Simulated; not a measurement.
**GdAl3Pd2: parallel and opposed starts**

Does GdAl3Pd2 prefer parallel or opposed moments?

Calculated with an electronic-structure code; PBEsol with U = 6 eV on Gd f; plane-wave spin-polarised DFT, collinear, default PAW files, self-consistent single point.

**1. The starting structure**

It takes space group P6/mmm (No. 191, hexagonal). The conventional cell has a = 5.392 Å, b = 5.392 Å, c = 4.194 Å, α = 90.00°, β = 90.00°, γ = 120.00°. Gd has 6 Pd at 3.11 Å and 12 Al at 3.42 Å nearest. Nearest to Al lie 4 Pd at 2.61 Å and 4 Al at 2.70 Å and 4 Gd at 3.42 Å. Nearest to Pd lie 6 Al at 2.61 Å and 3 Gd at 3.11 Å and 3 Pd at 3.11 Å. Farther neighbours are not listed.

Structure file:

```cif
data_structure
_symmetry_space_group_name_H-M 'P6/mmm'
_symmetry_Int_Tables_number 191
_cell_length_a 5.3924
_cell_length_b 5.3924
_cell_length_c 4.1941
_cell_angle_alpha 90.000
_cell_angle_beta 90.000
_cell_angle_gamma 120.000
_cell_volume 105.62
loop_
_atom_site_label
_atom_site_type_symbol
_atom_site_symmetry_multiplicity
_atom_site_Wyckoff_symbol
_atom_site_fract_x
_atom_site_fract_y
_atom_site_fract_z
_atom_site_occupancy
Gd1 Gd 1 a 0.00000 0.00000 0.00000 1
Al1 Al 3 g 0.50000 0.00000 0.50000 1
Pd1 Pd 2 c 0.33333 0.66667 0.00000 1
```

**2. Order 1, typed as ferro +**

The first start has every moment pointing the same way.

input.yaml

```yaml
crystal:
  lattice:
    - [5.3924, 0.0, 0.0]
    - [-2.6962, 4.6699553874, 0.0]
    - [0.0, 0.0, 4.1941]
  atoms:
    - { symbol: Gd, position: [0.0, 0.0, 0.0], spin: 7.0 }
    - { symbol: Al, position: [0.5, 0.0, 0.5] }
    - { symbol: Al, position: [0.5, 0.5, 0.5] }
    - { symbol: Al, position: [0.0, 0.5, 0.5] }
    - { symbol: Pd, position: [0.3333333333, 0.6666666667, 0.0] }
    - { symbol: Pd, position: [0.6666666667, 0.3333333333, 0.0] }
magnetization:
  spin_polarized: true
kpoints:
  mp_grid: { grid: [10, 10, 10] }
hamiltonian:
  xc: pbesol
  hubbard:
    sites: [{ species: Gd, l: f, u_eff: 6.0 }]
    projectors: ortho-atomic
scf:
  occupations: { method: fermi_dirac, width: 0.15 }
  lower_state_search: "off"
checkpoint:
  write: ground.run
  compress: false
  write_wavefunctions: false
  write_every: 100000
```

Launch:

```
$ dft run input.yaml --threads 4 --pin off --max-ram 8192MiB --backend cpu --events-out ev --progress --plain --runs-dir out
```

Numbers of over 12 decimals in the logs are rounded to 6 here.

Log:

```text
band count auto-derived: 43, from the close of a first SCF at 42 (N_el = 63.0; filled up to band 32; 42 by the electrons, moments and atoms)
Engine: dft, aarch64-unknown-linux-gnu
Pseudopotentials: kind: paw
Pseudopotential: Gd, paw, valence charge 18, recommended cutoff 420 eV (normal), Gd.paw
Pseudopotential: Al, paw, valence charge 3, recommended cutoff 420 eV (normal), Al.paw
Pseudopotential: Pd, paw, valence charge 18, recommended cutoff 420 eV (normal), Pd.paw
Functional definition: PBEsol
  exchange = pbesol_x
  correlation = pbesol_c
Crystal: 6 atoms, lattice volume = 105.617 Å³
Basis set: ecut = 420 eV, 2049 PW (Γ)
Bands: 42, of which v1, the nominal top of the filled ones, is band 32 counted from 1 (31 counted from 0)
Symmetry: 24 space group operations
Space group: P6/mmm (ITA 191), of the structure as read, at distance tolerance 4.7e-5 Å
Magnetic group: BNS 191.233 (UNI 1463), of the structure as read, at distance tolerance 4.7e-5 Å
k-points: 84 of 1000
Non-local potential: Gd, projectors of the file, l = 0: 3, l = 1: 2, l = 2: 2, l = 3: 3
Non-local potential: Al, projectors of the file, l = 0: 2, l = 1: 2, l = 2: 1
Non-local potential: Pd, projectors of the file, l = 0: 2, l = 1: 2, l = 2: 2, l = 3: 1
PAW form: soft (Blöchl's): semilocal exchange-correlation on the pseudo side does not see the compensation charge
PAW frozen core: Gd, regenerated for the run's functional, and the local potential with it (the file was generated under x = pbe(κ = 0.804, μ = 0.219515), c = pbe(β = 0.066725))
PAW frozen core: Al, regenerated for the run's functional, and the local potential with it (the file was generated under x = pbe(κ = 0.804, μ = 0.219515), c = pbe(β = 0.066725))
PAW frozen core: Pd, regenerated for the run's functional, and the local potential with it (the file was generated under x = pbe(κ = 0.804, μ = 0.219515), c = pbe(β = 0.066725))
PAW one-centre angular grid: Gd, 590 points (default); XC on 64 Gauss nodes
PAW one-centre angular grid: Al, 110 points (default); XC on 64 Gauss nodes
PAW one-centre angular grid: Pd, 590 points (default); XC on 64 Gauss nodes
Initial density: superposition of atomic densities (chi_scale 0.1, normalization cell, long waves kept (reshape's long-wave potential 0.00 eV rms))
Starting moments: Σ|m| = 7 μB on 1 of 6 sites
Initial wavefunctions: pseudopotential atomic-orbital guess
Functional: x = pbesol(κ = 0.804, μ = 0.123457), c = pbesol(β = 0.046)
SCF iter   1: F=—  HF=-24658.949581 eV  |F-HF|=—  |Δ(HF+E_count)|=         —  Δρ=5.17e-1 (↑2.79e-1 ↓5.17e-1)  dr2=1.05e3  dr2_m=2.47e1  M=1.168 μB ∫|m|=1.589 μB  β_m=0.30  ethr=3.10e-3  ⟨swp⟩=6.6  Hψ=28357  notcnv=0
preconditioner: auto → Kerker (q_TF=auto, 2.503 Å⁻¹)  [metal: Δε(μ)=0.006 eV  Ē_g=7.773 eV  σ=0.150 eV  W_gap=0.01  n_scr=26 (ndim 8)  ℏωp=23.4 eV  f_vac=0.000  D(μ)=5.08/eV (n_scr^D=44)]
spin=Collinear: Kerker preconditioning applied to the charge; magnetization (m = ρ↑ − ρ↓) channel mixes plain (no charge-response kernel on spin).
SCF iter   2: F=—  HF=-24730.974045 eV  |F-HF|=—  |Δ(HF+E_count)|=    7.20e1  Δρ=4.94e-1 (↑4.94e-1 ↓2.93e-1)  dr2=7.21e2  dr2_m=1.17e1  M=0.598 μB ∫|m|=0.650 μB  β_m=0.30  ethr=3.10e-3  ⟨swp⟩=12.0  Hψ=31600  notcnv=0  defer=76
SCF iter   3: F=—  HF=-24617.053380 eV  |F-HF|=—  |Δ(HF+E_count)|=    1.14e2  Δρ=2.57e-1 (↑6.90e-2 ↓2.57e-1)  dr2=4.31e1  dr2_m=2.39e1  M=5.823 μB ∫|m|=5.976 μB  β_m=1.00  ethr=3.10e-3  ⟨swp⟩=6.0  Hψ=23647  notcnv=1  defer=71
SCF iter   4: F=—  HF=-24610.699688 eV  |F-HF|=—  |Δ(HF+E_count)|=    6.35e0  Δρ=7.63e-2 (↑7.63e-2 ↓3.59e-2)  dr2=1.67e1  dr2_m=4.53e-1  M=5.930 μB ∫|m|=6.027 μB  β_m=1.00  ethr=3.10e-3  ⟨swp⟩=5.4  Hψ=20420  notcnv=1  defer=70
SCF iter   5: F=—  HF=-24623.731715 eV  |F-HF|=—  |Δ(HF+E_count)|=    1.30e1  Δρ=2.11e-1 (↑2.11e-1 ↓1.12e-1)  dr2=1.18e2  dr2_m=2.48e0  M=4.589 μB ∫|m|=4.657 μB  β_m=0.30  ethr=3.10e-3  ⟨swp⟩=7.6  Hψ=22932  notcnv=1  defer=25
Mixer restart at iter 5: flushing history
spin-set hold released at iteration 5 (site moments contracting): the magnetisation degrees of freedom join the quasi-Newton model from the next iteration; the mixer history was flushed
SCF iter   6: F=—  HF=-24640.859639 eV  |F-HF|=—  |Δ(HF+E_count)|=    1.71e1  Δρ=5.40e-1 (↑1.35e-1 ↓5.40e-1)  dr2=5.42e2  dr2_m=4.20e1  M=0.142 μB ∫|m|=0.347 μB  β_m=0.15  ethr=3.10e-3  ⟨swp⟩=6.4  Hψ=23867  notcnv=0  defer=162  recentre
SCF iter   7: F=—  HF=-24617.101321 eV  |F-HF|=—  |Δ(HF+E_count)|=    2.38e1  Δρ=1.17e-1 (↑5.17e-2 ↓1.17e-1)  dr2=4.79e0  dr2_m=6.70e0  M=7.061 μB ∫|m|=7.167 μB  β_m=0.13  ethr=3.10e-3  ⟨swp⟩=7.2  Hψ=22791  notcnv=0  defer=128
SCF iter   8: F=—  HF=-24616.743890 eV  |F-HF|=—  |Δ(HF+E_count)|=   3.57e-1  Δρ=1.09e-1 (↑6.03e-2 ↓1.09e-1)  dr2=2.71e0  dr2_m=6.86e0  M=7.121 μB ∫|m|=7.221 μB  β_m=0.02  ethr=3.10e-3  ⟨swp⟩=4.4  Hψ=12863  notcnv=0  defer=132
SCF iter   9: F=—  HF=-24616.455317 eV  |F-HF|=—  |Δ(HF+E_count)|=   2.89e-1  Δρ=9.89e-2 (↑5.86e-2 ↓9.89e-2)  dr2=1.78e0  dr2_m=5.95e0  M=7.140 μB ∫|m|=7.243 μB  β_m=0.04  ethr=3.10e-3  ⟨swp⟩=3.5  Hψ=11179  notcnv=0  defer=68
[...]
SCF iter  25: F=—  HF=-24619.963530 eV  |F-HF|=—  |Δ(HF+E_count)|=   3.44e-2  Δρ=4.28e-3 (↑4.28e-3 ↓1.21e-3)  dr2=2.97e-2  dr2_m=4.73e-3  M=7.181 μB ∫|m|=7.296 μB  β_m=0.42  ethr=2.10e-4  ⟨swp⟩=3.7  Hψ=15403  notcnv=0  defer=112
SCF iter  26: F=—  HF=-24619.956621 eV  |F-HF|=—  |Δ(HF+E_count)|=   6.91e-3  Δρ=2.17e-3 (↑2.17e-3 ↓8.05e-4)  dr2=9.45e-3  dr2_m=1.14e-3  M=7.186 μB ∫|m|=7.303 μB  β_m=0.71  ethr=4.71e-5  ⟨swp⟩=2.9  Hψ=12040  notcnv=0  defer=82
SCF iter  27: F=—  HF=-24619.953814 eV  |F-HF|=—  |Δ(HF+E_count)|=   2.81e-3  Δρ=3.98e-4 (↑3.98e-4 ↓3.31e-4)  dr2=9.42e-4  dr2_m=2.74e-5  M=7.191 μB ∫|m|=7.314 μB  β_m=0.70  ethr=1.50e-5  ⟨swp⟩=2.7  Hψ=13088  notcnv=0  defer=69
SCF iter  28: F=—  HF=-24619.953645 eV  |F-HF|=—  |Δ(HF+E_count)|=   1.69e-4  Δρ=1.95e-4 (↑1.95e-4 ↓1.69e-4)  dr2=2.15e-4  dr2_m=1.36e-6  M=7.193 μB ∫|m|=7.316 μB  β_m=0.81  ethr=1.49e-6  ⟨swp⟩=2.1  Hψ=11395  notcnv=0  defer=56
SCF iter  29: F=—  HF=-24619.953591 eV  |F-HF|=—  |Δ(HF+E_count)|=   5.37e-5  Δρ=8.32e-5 (↑8.32e-5 ↓5.60e-5)  dr2=2.98e-5  dr2_m=9.78e-7  M=7.193 μB ∫|m|=7.317 μB  β_m=0.80  ethr=3.41e-7  ⟨swp⟩=2.4  Hψ=11486  notcnv=0  defer=52
SCF iter  30: F=—  HF=-24619.953584 eV  |F-HF|=—  |Δ(HF+E_count)|=   6.28e-6  Δρ=1.58e-5 (↑1.14e-5 ↓1.58e-5)  dr2=9.53e-7  dr2_m=4.73e-8  M=7.193 μB ∫|m|=7.317 μB  β_m=0.90  ethr=4.73e-8  ⟨swp⟩=2.0  Hψ=11126  notcnv=0  defer=49
SCF iter  31: F=-24619.953584 eV  HF=-24619.953584 eV  |F-HF|=3.53e-8  |Δ(HF+E_count)|=   8.80e-9  Δρ=5.06e-6 (↑4.18e-6 ↓5.06e-6)  dr2=9.99e-8  dr2_m=2.21e-9  M=7.193 μB ∫|m|=7.317 μB  ethr=1.59e-10  ⟨swp⟩=6.9  Hψ=31449  notcnv=0
SCF 1, on 42 bands, converged in 31 iterations: F = -24619.953584 eV; the run's SCF on all bands comes behind
  greatest PAW one-centre occupation: 0.999 electrons in one spin orbital (limit 2), on the Pd atom at site 5 (counted from 0), in its partial waves of l = 0
The result of the SCF on 42 bands, without forces or a stress, told ahead of the SCF on all bands, whose result is the run's:
SCF converged after 31 iterations
Magnetization: 7.1930 μB (35.0965 up, 27.9035 down)
Absolute magnetization: 7.3169 μB (∫|ρ↑−ρ↓|, with the PAW one-centre terms)
Spin contamination: 0.1319 ħ² per cell (⟨S²⟩ above its minimum at these occupations)
Per-site moments (μB) at R_I (Å): [(7.092355, 1.284238), (-0.00659658, 1.077311), (-0.00659658, 1.077311), (-0.00659658, 1.077311), (-0.014963, 1.077311), (-0.014963, 1.077311)]
Free energy (F): -24619.953584 eV
Harris-Foulkes:  -24619.953584 eV  (|F-HF|=3.53e-8)
Internal energy: -24619.762300 eV  (E = F + TS)
E sigma→0 (E₀):  -24619.857942 eV
Entropy (-TS):   -0.191284 eV (-31.881 meV/atom)
Fermi energy:    13.077926 eV
--- Per-component energies (eV) ---
  E_band       = -512.608069
  E_kinetic    = 1505.849546
  E_local      = -7831.448583  (includes V_loc(G=0)·N_el)
  E_nonlocal   = 753.552820
  E_hartree    = 3310.832795
  E_xc         = -689.608009
  E_vxc        = -767.946951  (∫ρ·V_xc dr)
  E_hubbard    = 0.084748  (on-site DFT+U / exact-exchange correction)
  E_vhub       = -20.875279  (the Hubbard potential's part of the band-sum identity)
  E_paw        = -15078.526138  (= ΣΔE_a)
  E_vpaw       = -773.411965  (= ΣTr[D̂ρ^β])
  E_aug_tail   = 0.000402  (compensation charges beyond the density's cutoff)
  E_ewald      = -6591.823517
  E_core_change = 1.323636  (= ΣΔE_core)
  E_smearing   = -0.191284  (= −TS)
  E_closure    = 0.000000  (closes the sum)
  Σ components = -24619.953584   (vs F -24619.953584, Δ=0.00e0)
--- Band table (eV; the first three rows and the last of 168) ---
  k-point 0 ↑: bands = [... 28 lower, 9.7138, 9.7138, 10.7823, 10.7823, 12.1786, 12.1838, 12.6852, 12.7919, ... 6 higher]
  k-point 1 ↑: bands = [... 28 lower, 9.7720, 9.7720, 10.9017, 10.9017, 11.4092, 12.5701, 12.7030, 12.7518, ... 6 higher]
  k-point 2 ↑: bands = [... 28 lower, 9.8406, 9.8406, 10.4601, 11.2309, 11.2309, 12.1963, 12.6530, 12.6530, ... 6 higher]
  k-point 83 ↓: bands = [... 28 lower, 13.5512, 14.1372, 15.8117, 15.8837, 16.2681, 16.2800, 16.2830, 16.3355, ... 6 higher]
Bands: 43, of which v1, the nominal top of the filled ones, is band 32 counted from 1 (31 counted from 0)
Initial density: handed on by an earlier stage of this run
Starting moments: Σ|m| = 7 μB on 1 of 6 sites; this step starts from the density that it was given
iter 1 solved again at ethr=3.26e-8 eV; its pass at ethr=3.10e-3 eV (dr2=2.05e-5 eV) is discarded
SCF iter   1: F=—  HF=-24619.953584 eV  |F-HF|=—  |Δ(HF+E_count)|=         —  Δρ=5.04e-6 (↑4.19e-6 ↓5.04e-6)  dr2=9.98e-8  dr2_m=2.27e-9  M=7.193 μB ∫|m|=7.317 μB  β_m=0.30  ethr=3.26e-8  ⟨swp⟩=3.7  Hψ=52179  notcnv=0
preconditioner: auto → Kerker (q_TF=auto, 2.503 Å⁻¹)  [metal: Δε(μ)=0.003 eV  Ē_g=9.867 eV  σ=0.150 eV  W_gap=0.00  n_scr=26 (ndim 8)  ℏωp=24.2 eV  f_vac=0.000  D(μ)=2.56/eV (n_scr^D=20)]
spin=Collinear: Kerker preconditioning applied to the charge; magnetization (m = ρ↑ − ρ↓) channel mixes plain (no charge-response kernel on spin).
SCF iter   2: F=-24619.953584 eV  HF=-24619.953584 eV  |F-HF|=2.24e-8  |Δ(HF+E_count)|=   1.66e-7  Δρ=4.08e-6 (↑3.53e-6 ↓4.08e-6)  dr2=6.91e-8  dr2_m=1.31e-9  M=7.193 μB ∫|m|=7.317 μB  ethr=1.58e-10  ⟨swp⟩=6.0  Hψ=21182  notcnv=0
SCF 2 converged in 2 iterations: F = -24619.953584 eV  dr2 = 6.91e-8
SCF converged after 33 iterations (31 of them on 42 bands)
Magnetization: 7.1930 μB (35.0965 up, 27.9035 down)
Absolute magnetization: 7.3169 μB (∫|ρ↑−ρ↓|, with the PAW one-centre terms)
Spin contamination: 0.1319 ħ² per cell (⟨S²⟩ above its minimum at these occupations)
Per-site moments (μB) at R_I (Å): [(7.092348, 1.284238), (-0.00659554, 1.077311), (-0.00659554, 1.077311), (-0.00659554, 1.077311), (-0.014961, 1.077311), (-0.014961, 1.077311)]
Free energy (F): -24619.953584 eV
Harris-Foulkes:  -24619.953584 eV  (|F-HF|=2.24e-8)
Internal energy: -24619.762300 eV  (E = F + TS)
E sigma→0 (E₀):  -24619.857942 eV
Entropy (-TS):   -0.191284 eV (-31.881 meV/atom)
Fermi energy:    13.077930 eV
--- Per-component energies (eV) ---
  E_band       = -512.607236
  E_kinetic    = 1505.849455
  E_local      = -7831.448798  (includes V_loc(G=0)·N_el)
  E_nonlocal   = 753.553203
  E_hartree    = 3310.833063
  E_xc         = -689.607941
  E_vxc        = -767.946872  (∫ρ·V_xc dr)
  E_hubbard    = 0.084746  (on-site DFT+U / exact-exchange correction)
  E_vhub       = -20.875329  (the Hubbard potential's part of the band-sum identity)
  E_paw        = -15078.526550  (= ΣΔE_a)
  E_vpaw       = -773.411051  (= ΣTr[D̂ρ^β])
  E_aug_tail   = 0.000402  (compensation charges beyond the density's cutoff)
  E_ewald      = -6591.823517
  E_core_change = 1.323636  (= ΣΔE_core)
  E_smearing   = -0.191284  (= −TS)
  E_closure    = -0.000000  (closes the sum)
  Σ components = -24619.953584   (vs F -24619.953584, Δ=0.00e0)
--- Band table (eV; the first three rows and the last of 168) ---
  k-point 0 ↑: bands = [... 28 lower, 9.7138, 9.7138, 10.7823, 10.7823, 12.1786, 12.1838, 12.6852, 12.7919, ... 7 higher]
  k-point 1 ↑: bands = [... 28 lower, 9.7720, 9.7720, 10.9017, 10.9017, 11.4092, 12.5701, 12.7030, 12.7518, ... 7 higher]
  k-point 2 ↑: bands = [... 28 lower, 9.8406, 9.8406, 10.4601, 11.2309, 11.2309, 12.1963, 12.6530, 12.6530, ... 7 higher]
  k-point 83 ↓: bands = [... 28 lower, 13.5512, 14.1372, 15.8117, 15.8837, 16.2682, 16.2801, 16.2831, 16.3356, ... 7 higher]
Occupation matrices written to <dir>
```

Run time: 55 s. Hardware: 4 threads of Arm Neoverse V1, shared host; peak memory 0.93 GiB; 3.3 min of CPU time.

In the SCF lines HF is the Harris–Foulkes energy and dr2 the Hartree energy of the density residual, in eV; the loop may stop once dr2 is under the threshold and the program's other checks hold. Hψ counts applications of the Hamiltonian.

Site moment by atom:

```tsv
atom	site moment (μB)
Gd1	7.09
Al2	-0.01
Al3	-0.01
Al4	-0.01
Pd5	-0.01
Pd6	-0.01
```

The run ends ferromagnetic, with moments up to 7.09 μB.

**3. Start 2: antiferro q=(0,1/2,1/2) +−**

Wavevectors q are in fractions of the reciprocal vectors of the first cell as typed.

Now an order with opposed moments, at the same cutoff and smearing.

This order needs a doubled cell of 12 atoms.

input.yaml, the sections that differ from step 2:

```yaml
crystal:
  lattice:
    - [5.3924, 0.0, 0.0]
    - [-5.3924, 9.3399107748, 0.0]
    - [-2.6962, 4.6699553874, 4.1941]
  atoms:
    - { symbol: Gd, position: [0.0, 0.0, 0.0], spin: 7.0 }
    - { symbol: Gd, position: [0.0, 0.5, 0.0], spin: -7.0 }
    - { symbol: Al, position: [0.5, 0.75, 0.5] }
    - { symbol: Al, position: [0.5, 0.25, 0.5] }
    - { symbol: Al, position: [0.5, 0.0, 0.5] }
    - { symbol: Al, position: [0.5, 0.5, 0.5] }
    - { symbol: Al, position: [0.0, 0.0, 0.5] }
    - { symbol: Al, position: [0.0, 0.5, 0.5] }
    - { symbol: Pd, position: [0.3333333333, 0.3333333334, 0.0] }
    - { symbol: Pd, position: [0.3333333333, 0.8333333333, 0.0] }
    - { symbol: Pd, position: [0.6666666667, 0.1666666666, 0.0] }
    - { symbol: Pd, position: [0.6666666667, 0.6666666666, 0.0] }
kpoints:
  mp_grid: { grid: [10, 5, 10] }
# magnetization, hamiltonian, scf, checkpoint: as in step 2
```

Log:

```text
[...]
Crystal: 12 atoms, lattice volume = 211.234 Å³
Basis set: ecut = 420 eV, 4121 PW (Γ)
Bands: 84, of which v1, the nominal top of the filled ones, is band 63 counted from 1 (62 counted from 0)
Symmetry: 8 space group operations
[...]
k-points: 93 of 500
[...]
Starting moments: Σ|m| = 14 μB on 2 of 12 sites
Starting magnetic order: antiferromagnet; a translation exchanges its spin sublattices: spin-degenerate at every k-point
[...]
the translation (0, 0.5, 0) carries every atom to within crystal.symmetry.tolerance of an atom of its element with the starting moment reversed, but both spin channels are solved: the dense FFT box has an odd point count along it
SCF iter   1: F=—  HF=-49318.058954 eV  |F-HF|=—  |Δ(HF+E_count)|=         —  Δρ=4.15e-1 (↑4.15e-1 ↓4.15e-1)  dr2=2.10e3  dr2_m=4.93e1  M=-0.000 μB ∫|m|=3.200 μB  β_m=0.30  ethr=3.10e-3  ⟨swp⟩=6.9  Hψ=64648  notcnv=0
[...]
SCF iter  19: F=-49239.914188 eV  HF=-49239.914188 eV  |F-HF|=6.62e-8  |Δ(HF+E_count)|=   1.08e-7  Δρ=2.67e-6 (↑2.67e-6 ↓1.73e-6)  dr2=4.73e-8  dr2_m=2.40e-9  M=0.000 μB ∫|m|=14.654 μB  ethr=7.94e-11  ⟨swp⟩=8.8  Hψ=66350  notcnv=0
SCF 1, on 84 bands, converged in 19 iterations: F = -49239.914188 eV; the run's SCF on all bands comes behind
[...]
SCF converged after 19 iterations
Magnetization: 0.0000 μB (63.0000 up, 63.0000 down)
Absolute magnetization: 14.6626 μB (∫|ρ↑−ρ↓|, with the PAW one-centre terms)
[...]
Per-site moments (μB) at R_I (Å): [(7.101581, 1.284238), (-7.101571, 1.284238), (-7.94482268316805e-8, 1.077311), (-7.944822674942493e-8, 1.077311), (-9.098233839434555e-8, 1.077311), (-9.098233871515725e-8, 1.077311), (-9.098233788107038e-8, 1.077311), (-9.098233918967425e-8, 1.077311), (0.00177166, 1.077311), (-0.00177207, 1.077311), (-0.00177207, 1.077311), (0.00177166, 1.077311)]
Free energy (F): -49239.914188 eV
[...]
Internal energy: -49239.532506 eV  (E = F + TS)
E sigma→0 (E₀):  -49239.723347 eV
Entropy (-TS):   -0.381683 eV (-31.807 meV/atom)
Fermi energy:    13.073708 eV
[...]
--- Band table (eV; the first three rows and the last of 186) ---
  k-point 0 ↑: bands = [... 59 lower, 12.3220, 12.3738, 12.5422, 12.6433, 12.7721, 12.7819, 13.1720, 14.8940, ... 17 higher]
  k-point 1 ↑: bands = [... 59 lower, 12.0847, 12.1834, 12.5321, 12.7502, 12.7571, 12.8685, 13.5734, 15.0403, ... 17 higher]
  k-point 2 ↑: bands = [... 59 lower, 11.3865, 12.0090, 12.1683, 12.6848, 12.6912, 13.4526, 14.1575, 15.0555, ... 17 higher]
  k-point 92 ↓: bands = [... 59 lower, 12.1544, 12.3143, 12.9515, 13.0383, 13.1930, 14.3836, 14.4567, 14.5795, ... 17 higher]
Bands: 86, of which v1, the nominal top of the filled ones, is band 63 counted from 1 (62 counted from 0)
[...]
SCF iter   3: F=-49239.914188 eV  HF=-49239.914188 eV  |F-HF|=4.77e-9  |Δ(HF+E_count)|=   4.57e-9  Δρ=7.59e-7 (↑7.59e-7 ↓7.01e-7)  dr2=9.19e-9  dr2_m=2.21e-10  M=-0.000 μB ∫|m|=14.654 μB  ethr=1.79e-11  ⟨swp⟩=1.0  Hψ=39652  notcnv=0
SCF 2 converged in 3 iterations: F = -49239.914188 eV  dr2 = 9.19e-9
[...]
SCF converged after 22 iterations (19 of them on 84 bands)
an eigenvalue changed by more than its tolerance at an iteration that met the thresholds in force, so the SCF went on 1 time: the last check found none over its tolerance
Magnetization: -0.0000 μB (63.0000 up, 63.0000 down)
Absolute magnetization: 14.6626 μB (∫|ρ↑−ρ↓|, with the PAW one-centre terms)
[...]
Per-site moments (μB) at R_I (Å): [(7.101575, 1.284238), (-7.101575, 1.284238), (1.5040149191908664e-8, 1.077311), (1.5040149088943428e-8, 1.077311), (1.878649364326687e-8, 1.077311), (1.878649305118162e-8, 1.077311), (1.878649376898905e-8, 1.077311), (1.878649269162808e-8, 1.077311), (0.00177188, 1.077311), (-0.00177194, 1.077311), (-0.00177194, 1.077311), (0.00177188, 1.077311)]
Free energy (F): -49239.914188 eV
[...]
Internal energy: -49239.532505 eV  (E = F + TS)
E sigma→0 (E₀):  -49239.723347 eV
Entropy (-TS):   -0.381683 eV (-31.807 meV/atom)
Fermi energy:    13.073709 eV
[...]
--- Band table (eV; the first three rows and the last of 186) ---
  k-point 0 ↑: bands = [... 59 lower, 12.3220, 12.3738, 12.5422, 12.6433, 12.7722, 12.7820, 13.1720, 14.8940, ... 19 higher]
  k-point 1 ↑: bands = [... 59 lower, 12.0847, 12.1834, 12.5320, 12.7503, 12.7571, 12.8685, 13.5734, 15.0403, ... 19 higher]
  k-point 2 ↑: bands = [... 59 lower, 11.3865, 12.0090, 12.1683, 12.6848, 12.6912, 13.4526, 14.1575, 15.0555, ... 19 higher]
  k-point 92 ↓: bands = [... 59 lower, 12.1544, 12.3143, 12.9515, 13.0383, 13.1930, 14.3836, 14.4567, 14.5795, ... 19 higher]
Occupation matrices written to <dir>
```

Elapsed: 4.2 min, on 4 threads; peak memory 2.9 GiB.

Site moment by atom:

```tsv
atom	site moment (μB)
Gd1	7.10
Gd2	-7.10
Al3	0.00
Al4	0.00
Al5	0.00
Al6	0.00
Al7	0.00
Al8	0.00
Pd9	0.00
Pd10	0.00
Pd11	0.00
Pd12	0.00
```

The run ends antiferromagnetic, with moments up to 7.10 μB, 0.585 meV an atom below the first run in free energy.

(Continued in part 2 of 2.)

[Logs and program files are shortened in this print: banners, set-up blocks, solver, clock and traceback lines can be left out without a mark of their own.]

[Logs are printed without paths, hosts, clocks, repeated set-up lines and the standing remarks that a program may print on its own settings, such as how far it seeks lower states.]

[Hosts, paths, dates, database ids (printed as entryN), source tags and the programs' standing remarks are cut or masked in the printed files.]

[Where a cell is said to come from a database of computed structures, the database is the Materials Project.]
